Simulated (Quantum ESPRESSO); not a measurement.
# CaF2 (Fluorite): phonon frequency against volume, with a fit

Aim: the Grüneisen parameter and the pressure coefficient of an optical mode of CaF2 (Fluorite).

Method: DFT LDA, scalar-relativistic, plane waves, GBRV ultrasoft pseudopotentials, in Quantum ESPRESSO 7.5.

**1. The relaxed structure**

It takes space group Fm-3m (No. 225, cubic). Conventional cell: a = 5.326 Å, b = 5.326 Å, c = 5.326 Å, α = 90.00°, β = 90.00°, γ = 90.00°. Ca has 8 F at 2.31 Å nearest. Nearest to F lie 4 Ca at 2.31 Å. Farther neighbours and most contacts between anions are not listed.

As a file:

```cif
data_structure
_symmetry_space_group_name_H-M 'Fm-3m'
_symmetry_Int_Tables_number 225
_cell_length_a 5.3261
_cell_length_b 5.3261
_cell_length_c 5.3261
_cell_angle_alpha 90.000
_cell_angle_beta 90.000
_cell_angle_gamma 90.000
_cell_volume 151.09
loop_
_atom_site_label
_atom_site_type_symbol
_atom_site_symmetry_multiplicity
_atom_site_Wyckoff_symbol
_atom_site_fract_x
_atom_site_fract_y
_atom_site_fract_z
_atom_site_occupancy
Ca1 Ca 4 a 0.00000 0.00000 0.00000 1
F1 F 8 c 0.75000 0.25000 0.75000 1
```

This is the cell after its relaxation at this level of theory, not the database cell from which that began.

**2. Runs at several volumes**

The relaxed cell is scaled uniformly; in this structure symmetry fixes all atoms, so nothing has to be relaxed anew. Each volume gets a ground state and a response at Γ. The mode followed is the highest one without the macroscopic field, of symmetry T2g; longitudinal polar modes lie higher. Cutoff 55 Ry, k mesh 8×8×8.

From the response at V/V₀ = 0.94:

The program printed:

```text
[banners, grids, parts of the stress and lines that vanish by symmetry left out]
Program PHONON v.7.5
     Reading xml data from directory:

[...]
Exchange-correlation= PZ
                           (   1   1   0   0   0   0   0)
[...]
kinetic-energy cut-off    =      55.0000  Ry
     charge density cut-off    =     440.0000  Ry
     convergence threshold     =      1.0E-18
[...]
Exchange-correlation= PZ
                           (   1   1   0   0   0   0   0)
[...]
q = (   0.0000000   0.0000000   0.0000000 )
     49 Sym.Ops. (with q -> -q+G )
     G cutoff = 1083.4170  (  37461 G-vectors)     FFT grid: ( 48, 48, 48)
     G cutoff =  541.7085  (  13323 G-vectors)  smooth grid: ( 36, 36, 36)
     number of k points=    29
[...]
Mode symmetry, O_h (m-3m)  point group:
[...]
Dielectric constant
[...]
End of electric fields calculation
          Dielectric constant in cartesian axis
          (       2.407103892       0.000000000      -0.000000000 )
          (       0.000000000       2.407103892      -0.000000000 )
          (      -0.000000000      -0.000000000       2.407103892 )
          Effective charges (d Force / dE) in cartesian axis without acoustic sum rule applied (asr)
           atom    1  Ca    Mean Z*:        2.39493
      Ex  (        2.39493        0.00000        0.00000 )
      Ey  (       -0.00000        2.39493       -0.00000 )
      Ez  (        0.00000       -0.00000        2.39493 )
           atom    2  F     Mean Z*:       -1.19564
      Ex  (       -1.19564       -0.00000        0.00000 )
      Ey  (       -0.00000       -1.19564        0.00000 )
      Ez  (        0.00000        0.00000       -1.19564 )
           atom    3  F     Mean Z*:       -1.19564
      Ex  (       -1.19564       -0.00000       -0.00000 )
      Ey  (       -0.00000       -1.19564       -0.00000 )
      Ez  (       -0.00000       -0.00000       -1.19564 )
          Effective charges Sum: Mean:        0.00366
[...]
Effective charges (d Force / dE) in cartesian axis with asr applied:
           atom    1  Ca    Mean Z*:        2.39371
[...]
atom    2  F     Mean Z*:       -1.19686
[...]
atom    3  F     Mean Z*:       -1.19686
[...]
Representation #   1 modes #   1   2   3
[...]
End of self-consistent calculation
     Convergence has been achieved
     Representation #   2 modes #   4   5   6
[...]
End of self-consistent calculation
     Convergence has been achieved
     Representation #   3 modes #   7   8   9
[...]
End of self-consistent calculation
     Convergence has been achieved
[...]
Dielectric constant in cartesian axis
          (       2.407103892       0.000000000      -0.000000000 )
          (       0.000000000       2.407103892      -0.000000000 )
          (      -0.000000000      -0.000000000       2.407103892 )
          Effective charges (d Force / dE) in cartesian axis without acoustic sum rule applied (asr)
           atom    1  Ca    Mean Z*:        2.39493
      Ex  (        2.39493        0.00000        0.00000 )
      Ey  (       -0.00000        2.39493       -0.00000 )
      Ez  (        0.00000       -0.00000        2.39493 )
           atom    2  F     Mean Z*:       -1.19564
      Ex  (       -1.19564       -0.00000        0.00000 )
      Ey  (       -0.00000       -1.19564        0.00000 )
      Ez  (        0.00000        0.00000       -1.19564 )
           atom    3  F     Mean Z*:       -1.19564
      Ex  (       -1.19564       -0.00000       -0.00000 )
      Ey  (       -0.00000       -1.19564       -0.00000 )
      Ez  (       -0.00000       -0.00000       -1.19564 )
          Effective charges Sum: Mean:        0.00366
[...]
Effective charges (d Force / dE) in cartesian axis with asr applied:
           atom    1  Ca    Mean Z*:        2.39371
[...]
atom    2  F     Mean Z*:       -1.19686
[...]
atom    3  F     Mean Z*:       -1.19686
[...]
q = (    0.000000000   0.000000000   0.000000000 )
[...]
freq (    1) =      -0.357192 [THz] =     -11.914634 [cm-1]
     freq (    2) =      -0.357192 [THz] =     -11.914634 [cm-1]
     freq (    3) =      -0.357192 [THz] =     -11.914634 [cm-1]
     freq (    4) =       9.693355 [THz] =     323.335508 [cm-1]
     freq (    5) =       9.693355 [THz] =     323.335508 [cm-1]
     freq (    6) =       9.693355 [THz] =     323.335508 [cm-1]
     freq (    7) =      11.227635 [THz] =     374.513587 [cm-1]
     freq (    8) =      11.227635 [THz] =     374.513587 [cm-1]
     freq (    9) =      11.227635 [THz] =     374.513587 [cm-1]
[...]
Mode symmetry, O_h (m-3m)  point group:
     freq (   1-   3) =        -11.9  [cm-1]   --> T_1u G_15  G_4- I
     freq (   4-   6) =        323.3  [cm-1]   --> T_1u G_15  G_4- I
     freq (   7-   9) =        374.5  [cm-1]   --> T_2g G_25' G_5+ R

   JOB DONE.
```

One volume, V/V₀ = 1, is held back as a test.

```csv
V/V₀,volume (Å³/atom),pressure (GPa),ω (cm⁻¹)
0.94,11.835,7.23,374.51
0.97,12.213,3.31,356.07
1,12.591,0.00,held back
1.03,12.968,-2.81,322.62
1.06,13.346,-5.18,307.34
```

**3. The fit**

The mode Grüneisen parameter is γ = −d ln ω / d ln V.

```csv
ln(V/V₀),ln ω
-0.0619,5.9256
-0.0305,5.8751
0.0296,5.7765
0.0583,5.7280
```

A straight line through these points has the slope -1.645, so γ = 1.64; at V/V₀ = 1 it predicts ω = exp(5.8244 + 0.0000) = 338.47 cm⁻¹.

A parabola of pressure against ln V through V/V₀ = 0.97, 1 and 1.03 gives the bulk modulus B = −dP/d ln V = 102 GPa at V₀. With ω₀ from the fitted line the pressure coefficient follows as dω/dP = γ ω₀ / B = 1.64 × 338.5 / 102 = 5.47 cm⁻¹/GPa.

**4. The run that was held back**

The program printed:

```text
[banners, grids, parts of the stress and lines that vanish by symmetry left out]
[banner, memory and clock lines left out]
Program PHONON v.7.5

[...]
Exchange-correlation= PZ
                           (   1   1   0   0   0   0   0)
[...]
kinetic-energy cut-off    =      55.0000  Ry
     charge density cut-off    =     440.0000  Ry
     convergence threshold     =      1.0E-18
[...]
Exchange-correlation= PZ
                           (   1   1   0   0   0   0   0)
[...]
q = (   0.0000000   0.0000000   0.0000000 )
     49 Sym.Ops. (with q -> -q+G )
     G cutoff = 1129.0428  (  39693 G-vectors)     FFT grid: ( 48, 48, 48)
     G cutoff =  564.5214  (  14163 G-vectors)  smooth grid: ( 36, 36, 36)
     number of k points=    29
[...]
Mode symmetry, O_h (m-3m)  point group:
[...]
Dielectric constant
[...]
End of electric fields calculation
          Dielectric constant in cartesian axis
          (       2.362699283      -0.000000000      -0.000000000 )
          (      -0.000000000       2.362699283      -0.000000000 )
          (      -0.000000000      -0.000000000       2.362699283 )
          Effective charges (d Force / dE) in cartesian axis without acoustic sum rule applied (asr)
           atom    1  Ca    Mean Z*:        2.37729
      Ex  (        2.37729       -0.00000       -0.00000 )
      Ey  (       -0.00000        2.37729        0.00000 )
      Ez  (       -0.00000        0.00000        2.37729 )
           atom    2  F     Mean Z*:       -1.18679
      Ex  (       -1.18679       -0.00000       -0.00000 )
[...]
(      -0.000000000      -0.000000000       2.362699283 )
          Effective charges (d Force / dE) in cartesian axis without acoustic sum rule applied (asr)
           atom    1  Ca    Mean Z*:        2.37729
      Ex  (        2.37729       -0.00000       -0.00000 )
      Ey  (       -0.00000        2.37729        0.00000 )
      Ez  (       -0.00000        0.00000        2.37729 )
           atom    2  F     Mean Z*:       -1.18679
      Ex  (       -1.18679       -0.00000       -0.00000 )
      Ey  (       -0.00000       -1.18679        0.00000 )
      Ez  (       -0.00000        0.00000       -1.18679 )
           atom    3  F     Mean Z*:       -1.18679
      Ex  (       -1.18679       -0.00000       -0.00000 )
      Ey  (        0.00000       -1.18679        0.00000 )
      Ez  (       -0.00000        0.00000       -1.18679 )
          Effective charges Sum: Mean:        0.00371
[...]
Effective charges (d Force / dE) in cartesian axis with asr applied:
           atom    1  Ca    Mean Z*:        2.37605
[...]
atom    2  F     Mean Z*:       -1.18803
[...]
atom    3  F     Mean Z*:       -1.18803
[...]
q = (    0.000000000   0.000000000   0.000000000 )
[...]
freq (    1) =      -0.279226 [THz] =      -9.313978 [cm-1]
     freq (    2) =      -0.279226 [THz] =      -9.313978 [cm-1]
     freq (    3) =      -0.279226 [THz] =      -9.313978 [cm-1]
     freq (    4) =       8.349272 [THz] =     278.501735 [cm-1]
     freq (    5) =       8.349272 [THz] =     278.501735 [cm-1]
     freq (    6) =       8.349272 [THz] =     278.501735 [cm-1]
     freq (    7) =      10.161457 [THz] =     338.949730 [cm-1]
     freq (    8) =      10.161457 [THz] =     338.949730 [cm-1]
     freq (    9) =      10.161457 [THz] =     338.949730 [cm-1]
[...]
Mode symmetry, O_h (m-3m)  point group:
     freq (   1-   3) =         -9.3  [cm-1]   --> T_1u G_15  G_4- I
     freq (   4-   6) =        278.5  [cm-1]   --> T_1u G_15  G_4- I
     freq (   7-   9) =        338.9  [cm-1]   --> T_2g G_25' G_5+ R
```

It gives 338.95 cm⁻¹ against the predicted 338.47 cm⁻¹, a miss of 0.5 cm⁻¹.

**5. What came out**

```
mode Grüneisen parameter : 1.645
bulk modulus             : 102 GPa
pressure coefficient     : 5.47 cm⁻¹/GPa
```

The highest optical mode of CaF2 (Fluorite) without the LO-TO term stiffens by 5.47 cm⁻¹ a GPa near the relaxed volume, with γ = 1.64. The power law meets all 5 runs within 0.15 %; between neighbouring volumes γ runs from 1.61 to 1.69. Such a coefficient turns a measured shift of this mode into a hydrostatic stress; uniaxial or biaxial stress splits the mode and needs deformation potentials. These are harmonic values at zero temperature for the structure held cubic, which a run at Γ can't show to be stable; the bulk modulus rests on three points.

Measured cost of this study's runs, whether or not they are used above (LDA, CaF2, 3 atoms, k-mesh 8×8×8, cutoff 55 Ry), all on 4 MPI ranks of Intel Xeon Platinum 8488C (Sapphire Rapids), shared host:

| program | run | runs | wall time |
| --- | --- | --- | --- |
| Quantum ESPRESSO's pw.x | SCF | 5 | 11 to 14 s each |
| Quantum ESPRESSO's ph.x | phonons by linear response | 5 | 100 s to 3 min each |

Each time is that of one step. Some steps read the files of earlier runs, which need not all be listed here.

[Host names and launcher messages were left out of these logs when they were recorded.]

[Logs are printed without paths, hosts, clocks, repeated set-up lines and the standing remarks that a program may print on its own settings, such as how far it seeks lower states.]

[Hosts, paths, dates, database ids (printed as entryN), source tags and the programs' standing remarks are cut or masked in the printed files.]
